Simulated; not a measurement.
## Mg_Ga (+1) in a 120-atom cell of Ga2O3 (C2/m)

Aim: the structure, spin and electronic states of Mg_Ga in Ga2O3 (C2/m) with charge +1. The model is a cell of 120 host atoms with 1 Ga taken out and 1 Mg put in.

Program: an electronic-structure code. Level of theory: plane-wave PAW DFT, r2SCAN; relaxation and single points of a defect supercell at fixed charge in a uniform background. Results are calculated unless marked as measured.

**1. Set-up**

The cell holds 120 atoms: 47 Ga, 72 O and 1 Mg. Its edges and angles: a = 12.253 Å, b = 9.117 Å, c = 11.616 Å, α = 90.0°, β = 103.8°, γ = 90.0°. It derives from Ga2O3 (space group C2/m). Nearest the centre at fractional (0.591, 0.500, 0.397): Mg48 at 0.00 Å, O78 at 1.83 Å, O90 at 1.84 Å, O50 at 1.84 Å, O56 at 1.87 Å, Ga88 at 3.04 Å, Ga8 at 3.04 Å, Ga42 at 3.28 Å. The cell carries charge +1.

The host's dielectric constants go in as inputs: (4.07, 4.18, 4.18) for the electrons alone, principal values (10.78, 10.83, 13.86) with the ions, computed on the host (DFPT, PBEsol, on the r2SCAN cell), and a cell off the functional's own equilibrium shifts the ionic part.

The cell's shortest repeat is 9.1 Å.

**2. Relaxing the atoms, r2SCAN**

Random displacements of about 0.05 Å break the site symmetry at the start, so that the relaxation can reach a distorted minimum if there is one. Forces are taken at one point at (¼, ¼, ¼). The cell holds 1 electron fewer than the neutral one, with a uniform background that keeps it neutral on the whole.

A first try with fixed occupations did not converge (100 cycles in all, 8.1 s). This run has a Fermi–Dirac width of 0.01 eV.

qp1.relax_smeared/input.yaml

```yaml
crystal:
  lattice:
    - [12.25319083, 0.0, -0.00523009]
    - [0.0, 9.11688287, 0.0]
    - [-2.76692459, 0.0, 11.28190484]
  atoms:
    - { symbol: Ga, position: [0.34129147, 0.0, 0.34277278] }
    - { symbol: Ga, position: [0.84129147, 0.16666667, 0.34277278] }
[... 2 atom lines left out ...]
    - { symbol: Ga, position: [0.4094761, 0.16666667, 0.10259635] }
[... 2 atom lines left out ...]
    - { symbol: Ga, position: [0.5905239, 0.16666667, 0.39740365] }
[... 1 atom line left out ...]
    - { symbol: O, position: [0.503746, 0.0, 0.37190185] }
[... 2 atom lines left out ...]
    - { symbol: O, position: [0.32666853, 0.16666667, 0.21823812] }
[... 2 atom lines left out ...]
    - { symbol: O, position: [0.67333147, 0.16666667, 0.28176188] }
[... 2 atom lines left out ...]
    - { symbol: O, position: [0.33580996, 0.16666667, 0.44544077] }
[... 18 atom lines left out ...]
    - { symbol: O, position: [0.66419004, 0.16666667, 0.55455923] }
[... 2 atom lines left out ...]
    - { symbol: Ga, position: [0.34129147, 0.33333333, 0.34277278] }
    - { symbol: Ga, position: [0.84129147, 0.5, 0.34277278] }
[... 1 atom line left out ...]
    - { symbol: Ga, position: [0.65870853, 0.33333333, 0.15722722] }
    - { symbol: Ga, position: [0.4094761, 0.5, 0.10259635] }
[... 2 atom lines left out ...]
    - { symbol: Mg, position: [0.5905239, 0.5, 0.39740365] }
[... 1 atom line left out ...]
    - { symbol: O, position: [0.503746, 0.33333333, 0.37190185] }
    - { symbol: O, position: [0.496254, 0.33333333, 0.12809815] }
[... 1 atom line left out ...]
    - { symbol: O, position: [0.32666853, 0.5, 0.21823812] }
    - { symbol: O, position: [0.82666853, 0.33333333, 0.21823812] }
[... 1 atom line left out ...]
    - { symbol: O, position: [0.67333147, 0.5, 0.28176188] }
[... 1 atom line left out ...]
    - { symbol: O, position: [0.66419004, 0.5, 0.05455923] }
    - { symbol: O, position: [0.33580996, 0.5, 0.44544077] }
    - { symbol: O, position: [0.83580996, 0.33333333, 0.44544077] }
[... 3 atom lines left out ...]
    - { symbol: Ga, position: [0.65870853, 0.33333333, 0.65722722] }
    - { symbol: Ga, position: [0.4094761, 0.5, 0.60259635] }
    - { symbol: Ga, position: [0.9094761, 0.33333333, 0.60259635] }
[... 4 atom lines left out ...]
    - { symbol: O, position: [0.496254, 0.33333333, 0.62809815] }
[... 2 atom lines left out ...]
    - { symbol: O, position: [0.82666853, 0.33333333, 0.71823812] }
[... 1 atom line left out ...]
    - { symbol: O, position: [0.67333147, 0.5, 0.78176188] }
[... 1 atom line left out ...]
    - { symbol: O, position: [0.66419004, 0.5, 0.55455923] }
[... 2 atom lines left out ...]
    - { symbol: Ga, position: [0.34129147, 0.66666667, 0.34277278] }
    - { symbol: Ga, position: [0.84129147, 0.83333333, 0.34277278] }
[... 1 atom line left out ...]
    - { symbol: Ga, position: [0.65870853, 0.66666667, 0.15722722] }
    - { symbol: Ga, position: [0.4094761, 0.83333333, 0.10259635] }
[... 2 atom lines left out ...]
    - { symbol: Ga, position: [0.5905239, 0.83333333, 0.39740365] }
[... 1 atom line left out ...]
    - { symbol: O, position: [0.503746, 0.66666667, 0.37190185] }
    - { symbol: O, position: [0.496254, 0.66666667, 0.12809815] }
[... 1 atom line left out ...]
    - { symbol: O, position: [0.32666853, 0.83333333, 0.21823812] }
    - { symbol: O, position: [0.82666853, 0.66666667, 0.21823812] }
[... 1 atom line left out ...]
    - { symbol: O, position: [0.67333147, 0.83333333, 0.28176188] }
[... 2 atom lines left out ...]
    - { symbol: O, position: [0.33580996, 0.83333333, 0.44544077] }
    - { symbol: O, position: [0.83580996, 0.66666667, 0.44544077] }
[... 3 atom lines left out ...]
    - { symbol: Ga, position: [0.65870853, 0.66666667, 0.65722722] }
[... 1 atom line left out ...]
    - { symbol: Ga, position: [0.9094761, 0.66666667, 0.60259635] }
[... 4 atom lines left out ...]
    - { symbol: O, position: [0.496254, 0.66666667, 0.62809815] }
[... 2 atom lines left out ...]
    - { symbol: O, position: [0.82666853, 0.66666667, 0.71823812] }
[... 3 atom lines left out ...]
    - { symbol: O, position: [0.66419004, 0.83333333, 0.55455923] }
[... 1 atom line left out ...]
    - { symbol: O, position: [0.83580996, 0.66666667, 0.94544077] }
  host:
    repeats: [1, 3, 2]
    atoms:
      - { symbol: Ga, position: [0.34129147, 0.0, 0.68554557] }
      - { symbol: Ga, position: [0.84129147, 0.5, 0.68554557] }
      # ... 18 more atoms of the perfect host
total_charge: 1
basis:
  ecutwfc: 500
  xc_grid: 2
hamiltonian:
  xc: r2scan
  pseudopotentials: { kind: paw, paw: { folder: soft_1 } }
kpoints:
  mp_grid: { grid: [1, 1, 1], shift: [0.25, 0.25, 0.25] }
scf:
  occupations: { method: fermi_dirac, width: 0.01 }
  max_iter: 100
output:
  forces: true
  charged_corrections:
    epsilon: [4.07, 4.18, 4.18]
    static_epsilon: [[11.02, 0.0, -0.83], [0.0, 10.83, 0.0], [-0.83, 0.0, 13.62]]
    defect_position: [0.590524, 0.5, 0.397404]
relax:
  f_tol: 0.02
  max_steps: 80
  random_displacement: { amplitude: 0.05, seed: 6409 }
checkpoint:
  write: "../qp1.relax_smeared.run"
  compress: false
  write_wavefunctions: true
  write_every: 100000
```

The run is started by

```
$ dft run input.yaml --threads 32 --pin off --max-ram 56524MiB --backend cuda --events-out ev --progress --plain --runs-dir out --max-vram 78GiB
```

Log:

```text
Engine: dft, aarch64-unknown-linux-gnu
[...]
Pseudopotential: Ga, paw, valence charge 13, recommended cutoff 500 eV (meta_gga), soft_1/Ga.paw
Pseudopotential: O, paw, valence charge 6, recommended cutoff 500 eV (meta_gga), soft_1/O.paw
Pseudopotential: Mg, paw, valence charge 10, recommended cutoff 500 eV (meta_gga), soft_1/Mg.paw
Functional definition: r2SCAN
[...]
Crystal: 120 atoms, lattice volume = 1260.180 Å³
Basis set: ecut = 500 eV, 32007 PW (Γ), exchange–correlation on 180×144×180 points (8 copies of the dense FFT grid, shifted against one another)
Bands: 646, of which v1, the nominal top of the filled ones, is band 526 counted from 1 (525 counted from 0)
[...]
k-points: 1
[...]
SCF iter   1: F=—  HF=-221076.042966 eV  |F-HF|=—  |Δ(HF+E_count)|=         —  Δρ=1.36e-2  dr2=1.36e0  dr2_τ=3.34e0  ethr=1.29e-4  ⟨swp⟩=1.0  Hψ=2409  notcnv=0  defer=25
preconditioner: auto → LDOS  [insulator: Δε(μ)=0.036 eV  Ē_g=18.763 eV  σ=0.010 eV  W_gap=0.71  n_scr=386 (ndim 8)  ℏωp=33.8 eV  f_vac=0.019  D(μ)=49.96/eV (n_scr^D=398)  ε∞_Penn≈4.2  β→1.0]
SCF iter   2: F=—  HF=-221076.241267 eV  |F-HF|=—  |Δ(HF+E_count)|=   1.98e-1  Δρ=3.65e-3  dr2=1.49e-1  dr2_τ=2.24e-2  ethr=1.29e-4  ⟨swp⟩=2.0  Hψ=988  notcnv=0  defer=26
[...]
SCF 2 converged in 9 iterations: F = -221076.203437 eV  dr2 = 7.13e-5
[...]
SCF 5 converged in 10 iterations: F = -221077.128981 eV  dr2 = 9.43e-8
relax step   5: F+E_penalty+E_count = -221077.12898069 eV  Δ(F+E_penalty+E_count) = -1.445e-3 eV  max|allowed force component| = 1.037e-2 eV/Å  Δτ_max = 0.0051 Å  (10 SCF iters, accepted)
[...]
SCF 6 converged in 2 iterations: F = -221077.128981 eV  dr2 = 6.08e-8
[...]
SCF converged after 2 iterations
[...]
```

It took 12 s on 1 × NVIDIA GB200 with 32 threads of Arm Neoverse V2, shared host; peak memory 2.6 GiB.

The steps of the relaxation:

```tsv
step	energy less that of the first step (eV)	largest force component (eV/Å)
1	0.0000	2.3268
2	-1.9596	1.2508
3	-2.8743	0.1012
4	-2.8837	0.0499
5	-2.8852	0.0104
```

The atoms that moved most (Å, from the sites as typed, ahead of the random displacement, the mean shift of all atoms taken out):

```tsv
atom	dx	dy	dz	length
O56	0.073	0.000	-0.085	0.112
O50	-0.043	-0.049	-0.046	0.079
O90	-0.043	0.047	-0.046	0.078
O78	-0.007	0.000	0.063	0.063
Mg48	0.033	-0.001	-0.030	0.045
O54	0.033	-0.028	-0.002	0.043
O94	0.032	0.027	-0.002	0.042
O58	0.016	0.000	-0.031	0.035
```

The largest force component ends at 0.0104 eV/Å, within the tolerance of 0.02 eV/Å. The energy fell by 2.89 eV, counted from the randomly displaced start.

Neighbours of Mg48 at the end:

```tsv
atom	distance (Å)
O78	1.914
O90	1.921
O50	1.921
O56	1.934
Ga8	3.037
Ga88	3.038
Ga42	3.242
O60	3.267
O100	3.269
```

**3. Levels and charges at this geometry**

Defect states can disperse in a cell of this size, so the energy is taken again at a 2×2×2 shifted mesh, on the relaxed structure. This run also reports how far each state near the gap is spread.

The sampling is now a 2×2×2 shifted mesh.

qp1.point/input.yaml

```yaml
crystal:
  checkpoint: "../qp1.relax_smeared.run"
  host: checkpoint
total_charge: 1
basis:
  ecutwfc: 500
  xc_grid: 2
hamiltonian:
  xc: r2scan
  pseudopotentials: { kind: paw, paw: { folder: soft_1 } }
kpoints:
  mp_grid: { grid: [2, 2, 2], shift: [0.5, 0.5, 0.5] }
scf:
  occupations: { method: fermi_dirac, width: 0.01 }
  max_iter: 100
output:
  forces: true
  eigenvalues: true
  charged_corrections:
    epsilon: [4.07, 4.18, 4.18]
    static_epsilon: [[11.02, 0.0, -0.83], [0.0, 10.83, 0.0], [-0.83, 0.0, 13.62]]
    defect_position: [0.590524, 0.5, 0.397404]
  eigenstates: { localisation: true }
  populations: true
  band_densities: [{ bands: [v1, v1] }, { bands: [c1, c1] }]
  write_density: true
  write_potential: true
  volumetric_format: npy
checkpoint:
  read: "../qp1.relax_smeared.run"
  write: "../qp1.point.run"
  compress: false
  write_wavefunctions: false
  write_every: 100000
```

Log:

```text
crystal.checkpoint: the structure is that of <dir>, a `relax` run, at its step 5: its result, under r2scan at a charge of 1 e; 120 atoms read, 0 with a starting moment; crystal.structure_sha256 for th [...]
[...]
Crystal: 120 atoms, lattice volume = 1260.180 Å³
Basis set: ecut = 500 eV, 32007 PW (Γ), exchange–correlation on 180×144×180 points (8 copies of the dense FFT grid, shifted against one another)
Bands: 646, of which v1, the nominal top of the filled ones, is band 526 counted from 1 (525 counted from 0)
[...]
SCF iter   2: F=—  HF=-221077.135568 eV  |F-HF|=—  |Δ(HF+E_count)|=   3.23e-3  Δρ=3.52e-4  dr2=2.06e-3  dr2_τ=2.40e-4  ethr=1.60e-6  ⟨swp⟩=1.5  Hψ=2595  notcnv=0
[...]
SCF iter   5: F=—  HF=-221077.128880 eV  |F-HF|=—  |Δ(HF+E_count)|=   2.16e-5  Δρ=6.78e-5  dr2=6.74e-5  dr2_τ=1.63e-6  ethr=2.52e-8  ⟨swp⟩=2.5  Hψ=4119  notcnv=0
SCF iter   6: F=—  HF=-221077.133350 eV  |F-HF|=—  |Δ(HF+E_count)|=   4.47e-3  Δρ=4.02e-5  dr2=2.29e-5  dr2_τ=5.92e-7  ethr=6.41e-9  ⟨swp⟩=2.0  Hψ=3790  notcnv=0
[...]
SCF 1 converged in 13 iterations: F = -221077.133345 eV  dr2 = 4.03e-8
[...]
SCF converged after 13 iterations
[...]
--- Löwdin populations: 120 sites ---
[...]
spilling = 0.002700 (of n_electrons = 1052.000000)
--- Band densities, each state counted as filled ---
[...]
```

Elapsed: 8.2 s, on 1 × NVIDIA GB200 with 32 threads; peak memory 3.9 GiB; 83 s of CPU time.

The column dr2 measures how far the density is from self-consistency, as an energy; F and HF (Harris–Foulkes) agree once it is small.

Under r2SCAN at a 2×2×2 shifted mesh the largest force component on this structure is 0.03 eV/Å.

States next to the filling edge at the first k-point, on the run's own zero (eigenstates.tsv). The participation number counts the atoms that a state is spread over, of 120; bands count from 0.

```tsv
spin	band	energy (eV)	occupation	participation	largest share on	share
both	520	7.402	2.00	14.2	O10	0.15
both	521	7.421	2.00	29.2	O89	0.06
both	522	7.435	2.00	40.8	O30	0.07
both	523	7.452	2.00	37.0	O112	0.06
both	524	7.485	1.99	17.8	O90	0.15
both	525	7.515	1.74	20.7	O50	0.10
both	526	7.551	0.29	35.5	O90	0.08
both	527	11.559	0.00	116.3	Ga67	0.01
both	528	12.363	0.00	113.5	Ga108	0.02
both	529	12.535	0.00	114.5	Ga26	0.01
both	530	13.188	0.00	110.2	Ga106	0.02
```

From the caveats of place-levels on the r2SCAN run of this state at a 2×2×2 shifted mesh, each cut to its opening words:

- charge +1: it parts from the run at its places by a charge that spreads by about 5.1 Å along one vector (2 Å or more is wide), by its potential at epsilon [4.07, 4.18, [...]

**4. Results**

```
charge                                                                 : +1
total moment                                                           : none, the run has no spin polarisation
energy over the lowest state of this charge, uncorrected               : 0.18 eV
energy gained in the first finished relaxation of this state as set up : 2.89 eV, from the randomly displaced start
largest displacement from the ideal sites                              : 0.11 Å
neighbours of Mg48                                                     : O 1.91, O 1.92, O 1.92, O 1.93, Ga 3.04, Ga 3.04 Å
move of Mg48 off its site                                              : 0.04 Å
states at the filling edge                                             : filled in part
```

In words: At charge +1 the cell relaxes by 2.89 eV from its start (a figure that depends in part on that start) in its first finished relaxation; after the last one (r2SCAN) atoms stand up to 0.11 Å from the ideal sites. place-levels (r2SCAN) holds charge +1 at 2 μB (lowest) and 0 μB (0.11 eV over the lowest), and puts (+1/0) at -0.05 eV above the valence top, with a gap of 3.04 eV. Another run of this charge, with another spin or start, lies 0.18 eV lower under r2SCAN at a 2×2×2 shifted mesh, a margin that sampling or further relaxation can turn. The energy fell by 2.885 eV from the randomly displaced start; against the sites as typed, O56 ends farthest off, by 0.11 Å, once the mean shift is taken out. Under r2SCAN at a 2×2×2 shifted mesh, some levels at the filling edge are filled in part, under a smearing of 0.01 eV. Fixed occupations did not converge here, and a width of 0.01 eV did. What this leaves open: r2SCAN makes the gap too small and tends to spread out bound carriers.

[Logs are printed without paths, hosts, clocks, repeated set-up lines and the standing remarks that a program may print on its own settings, such as how far it seeks lower states.]

[Hosts, paths, dates, database ids (printed as entryN), source tags and the programs' standing remarks are cut or masked in the printed files.]

[A defect's name tells the site on which it was built; relaxed atoms can leave that site.]

[For some hosts the program warned that the k-mesh of the response run may be too coarse for force constants and the static dielectric constant; such warnings are not shown here.]
